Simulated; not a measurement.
# Ru (P6_3/mmc): ballistic conductance, part 2 of 2

Aim: how many channels does Ru (P6_3/mmc) offer at the Fermi level, and how does that depend on direction?

unnamed code; plane-wave DFT, r2SCAN, PAW files; ballistic transport by layer matching (Landauer), zero bias.

So far, lead conductance per cell (G₀): step 3 (current along the normal of (001)) 1.35.

**7. Sums over the Fermi surface**

This step: plane-wave DFT, r2SCAN, PAW files; ballistic transport by layer matching (Landauer), zero bias; Drude sums at 300 K from the states by energy.

This step gave:

```
neutral level                                   : -0.01637 eV from the run's Fermi level
DOS at the Fermi level                          : 1.557 states/eV a cell
DOS at the Fermi level per atom                 : 0.7785 states/eV an atom
plasma energies                                 : 8.604, 8.604, 9.631 eV
r.m.s. Fermi speed                              : 731842 m/s
resistivity × relaxation time, principal values : 5.28e-22, 6.61e-22, 6.61e-22 Ω m s
resistivity × relaxation time                   : 6.10e-22 Ω m s
```

Conductivity over relaxation time, 300 K, Cartesian axes of the cell (S/(m s)):

```
1512910000000000065536                 -12221                      0
                -12221 1512910000000000065536                    712
                     0                    712 1895640000000000000000
```

Density of states, thermal kernel of 300 K against energy, zero at the neutral level; read off at these points:

| energy (eV) | density of states, thermal kernel of 300 K (states/eV a cell) |
| --- | --- |
| -1.50 | 2.93 |
| -1.40 | 2.68 |
| -1.35 | 2.64 |
| -1.25 | 2.26 |
| -1.20 | 2.09 |
| -1.10 | 1.89 |
| -1.00 | 1.85 |
| -0.95 | 1.84 |
| -0.85 | 1.83 |
| -0.75 | 1.82 |
| -0.70 | 1.81 |
| -0.60 | 1.76 |
| -0.55 | 1.73 |
| -0.45 | 1.69 |
| -0.35 | 1.65 |
| -0.30 | 1.63 |
| -0.20 | 1.60 |
| -0.10 | 1.57 |
| -0.05 | 1.56 |
| 0.00 | 1.56 |
| 0.05 | 1.55 |
| 0.10 | 1.55 |
| 0.20 | 1.55 |
| 0.30 | 1.57 |
| 0.35 | 1.58 |
| 0.45 | 1.63 |
| 0.55 | 1.73 |
| 0.60 | 1.81 |
| 0.70 | 2.02 |
| 0.75 | 2.10 |
| 0.85 | 2.28 |
| 0.95 | 2.46 |
| 1.00 | 2.49 |
| 1.10 | 2.59 |
| 1.20 | 2.85 |
| 1.25 | 3.07 |
| 1.35 | 3.36 |
| 1.40 | 3.51 |
| 1.50 | 3.84 |

The squared plasma energy by chemical potential, zero at the neutral level:

| chemical potential (eV) | xx = yy (eV²) | zz (eV²) |
| --- | --- | --- |
| -1.50 | 68.8 | 88.1 |
| -1.40 | 66.3 | 90.0 |
| -1.30 | 64.3 | 91.0 |
| -1.20 | 63.0 | 91.9 |
| -1.10 | 62.2 | 92.0 |
| -1.00 | 62.6 | 91.6 |
| -0.90 | 63.4 | 90.9 |
| -0.80 | 64.6 | 90.3 |
| -0.65 | 66.8 | 92.6 |
| -0.55 | 68.1 | 95.8 |
| -0.45 | 69.4 | 99.3 |
| -0.35 | 70.4 | 99.9 |
| -0.25 | 71.4 | 98.0 |
| -0.15 | 72.5 | 95.8 |
| -0.05 | 73.5 | 93.7 |
| 0.00 | 74.0 | 92.8 |
| 0.05 | 74.5 | 91.8 |
| 0.15 | 75.3 | 90.0 |
| 0.25 | 76.0 | 88.4 |
| 0.35 | 76.4 | 87.1 |
| 0.45 | 76.6 | 86.1 |
| 0.55 | 76.2 | 84.5 |
| 0.65 | 75.5 | 80.7 |
| 0.80 | 74.9 | 85.2 |
| 0.90 | 74.1 | 90.3 |
| 1.00 | 72.4 | 95.9 |
| 1.10 | 70.1 | 99.2 |
| 1.20 | 68.2 | 99.4 |
| 1.30 | 67.4 | 97.1 |
| 1.40 | 66.6 | 92.6 |
| 1.50 | 64.5 | 85.6 |

The last column is rho x lambda for a spherical Fermi surface alone. Sharvin, by row:

| run | G per area (S/m²) | 0.75 / (G per area) (Ω m²) |
| --- | --- | --- |
| hkl001 | 1.65e15 | 4.56e-16 |
| hkl100 | 1.41e15 | 5.32e-16 |
| hkl110 | 1.47e15 | 5.10e-16 |
| hkl102 | 1.74e15 | 4.31e-16 |

**8. Current along the normal of (100), with changed settings: output.transmission.kmesh = [45, 30]**

A repeat with a changed input, to see how far the result depends on it.

This step: plane-wave DFT, r2SCAN, PAW files; ballistic transport by layer matching (Landauer), zero bias; changed: output.transmission.kmesh = [45, 30].

Input file input.yaml:

```yaml
crystal:
  lattice:
    - [2.7058, 0.0, 0.0]
    - [0.0, 4.2819, 0.0]
    - [0.0, 0.0, 4.6865830751]
  atoms:
    - { symbol: Ru, position: [0.5, 0.75, 0.1666666667] }
    - { symbol: Ru, position: [0.0, 0.25, 0.3333333333] }
    - { symbol: Ru, position: [0.0, 0.75, 0.6666666667] }
    - { symbol: Ru, position: [0.5, 0.25, 0.8333333333] }
hamiltonian:
  xc: r2scan
scf:
  occupations: { method: methfessel_paxton, width: 0.05 }
kpoints:
  mp_grid: { grid: [15, 9, 9] }
output:
  transmission:
    leads: [[0, 0]]
    kmesh: [45, 30]
    e_range: [-0.27, 0.27]
    de: 0.036
```

Run with:

```console
dft run input.yaml --threads 4 --pin off --max-ram 9216MiB --backend cpu --events-out ev --progress --plain --runs-dir out
```

It took 13 min on 4 threads of Arm Neoverse V2, shared host; peak memory 0.68 GiB.

This step gave:

| Quantity | Value |
| --- | --- |
| free energy | -23562.8278 eV |
| cell area | 11.59 Å² |
| ballistic conductance of the lead | 1.41e15 S/m² |
| estimated errors of the lead's conductance | 0, 0.4 % (the terms that the log lists; one has no estimate) |
| lead conductance per cell | 2.108 G₀ |

Per spin. The open channels, zone mean, lead by energy, zero at the Fermi level:

| energy (eV) | open channels, zone mean, lead |
| --- | --- |
| -0.270 | 2.12 |
| -0.234 | 2.11 |
| -0.198 | 2.10 |
| -0.162 | 2.13 |
| -0.126 | 2.12 |
| -0.090 | 2.11 |
| -0.054 | 2.08 |
| -0.018 | 2.09 |
| 0.018 | 2.12 |
| 0.054 | 2.15 |
| 0.090 | 2.14 |
| 0.126 | 2.10 |
| 0.162 | 2.11 |
| 0.198 | 2.13 |
| 0.234 | 2.11 |
| 0.270 | 2.13 |

Open channels over k1 and k2. At -0.0180 eV from the Fermi level (the log's summary may quote the solved energy on the other side of it).

Ten even steps from '0' (0.00) to '9' (4.20), each cell a mean:
```
884200000001244442100000002488
444400000001222222100000004444
555500021224566665422120005555
999910233567799997765332019999
988832556777799997777655238889
576422777777799997777777224675
352223777777789987777777322253
022223877777789987777778322220
022224577777789987777775422220
022234577777799997777775432220
022234577777799997777775432220
022234577777799997777775432220
022224577777799997777775422220
022223777777789987777777322220
232223777777779977777777322232
575322777777799997777777223575
877722666777799997777666227778
999920334567799997765433029999
666600032235677776532230006666
444400000001222222100000004444
664300000001233332100000003466
995000000002444444200000000599
```
Columns: k1 (b1) from -0.489 to 0.489; rows upwards: k2 (b2) from -0.5 to 0.467.

K parallel (0, 0); listed up to 1.5 Å⁻¹. The Im kz of the slowest decaying states by energy, zero at the Fermi level:

| energy (eV) | decay 1 (Å⁻¹) | decay 2 (Å⁻¹) | decay 3 (Å⁻¹) | decay 4 (Å⁻¹) |
| --- | --- | --- | --- | --- |
| -0.270 | 0.423 | 0.447 | 0.491 | 0.597 |
| -0.234 | 0.427 | 0.449 | 0.497 | 0.605 |
| -0.198 | 0.431 | 0.451 | 0.502 | 0.614 |
| -0.162 | 0.435 | 0.453 | 0.507 | 0.622 |
| -0.126 | 0.439 | 0.454 | 0.512 | 0.629 |
| -0.090 | 0.442 | 0.455 | 0.516 | 0.632 |
| -0.054 | 0.446 | 0.456 | 0.521 | 0.634 |
| -0.018 | 0.45 | 0.457 | 0.525 | 0.637 |
| 0.018 | 0.454 | 0.457 | 0.530 | 0.640 |
| 0.054 | 0.457 | 0.457 | 0.534 | 0.642 |
| 0.090 | 0.457 | 0.461 | 0.538 | 0.644 |
| 0.126 | 0.456 | 0.465 | 0.542 | 0.647 |
| 0.162 | 0.455 | 0.469 | 0.545 | 0.649 |
| 0.198 | 0.454 | 0.472 | 0.549 | 0.652 |
| 0.234 | 0.453 | 0.476 | 0.553 | 0.654 |
| 0.270 | 0.451 | 0.480 | 0.556 | 0.656 |

The ballistic conductance of the lead is unchanged within 0.05 %.

**9. Outcome**

| Property | Result |
| --- | --- |
| Sharvin conductance along the normal of (001) | 1.6e15 S/m² |
| Sharvin conductance along the normal of (100) | 1.4e15 S/m² |
| Sharvin conductance along the normal of (110) | 1.5e15 S/m² |
| Sharvin conductance along the normal of (102) | 1.7e15 S/m² |
| DOS at the Fermi level per atom | 0.779 states/eV an atom |
| r.m.s. Fermi speed | 7.3e5 m/s |
| resistivity × relaxation time | 6.1e-22 Ω m s |

**Reading.** Ru (P6_3/mmc) conducts ballistically at 1.4 to 1.7×10¹⁵ S/m², above copper's free-electron value, G0 k_F²/4π = 1.14×10¹⁵ S/m² for k_F = 1.36 Å⁻¹. The mean over these directions is 1.6×10¹⁵ S/m²; for a spherical Fermi surface 3/(4 G/A) would give ρλ = 4.8×10⁻¹⁶ Ω m², and narrow wires want a small ρλ. The best direction conducts 23 % more than the worst, well beyond the error estimate of up to 5.1 % for each. This Fermi surface has several sheets, so the spherical formula is a guide alone. With the measured resistivity, 7.1 µΩ cm at 273 K (CRC Handbook of Chemistry and Physics, 84th ed., 2003, Electrical Resistivity of Pure Metals), ρτ gives a relaxation time of 8.6 fs and a mean free path near 6.3 nm. A ballistic conductance counts channels; it says nothing of how often electrons scatter. 1 further run is left out: refused by the program, or repeats without effect or without named leads.

[Logs are printed without paths, hosts, clocks, repeated set-up lines and the standing remarks that a program may print on its own settings, such as how far it seeks lower states.]

[Hosts, paths, dates, database ids (printed as entryN), source tags and the programs' standing remarks are cut or masked in the printed files.]
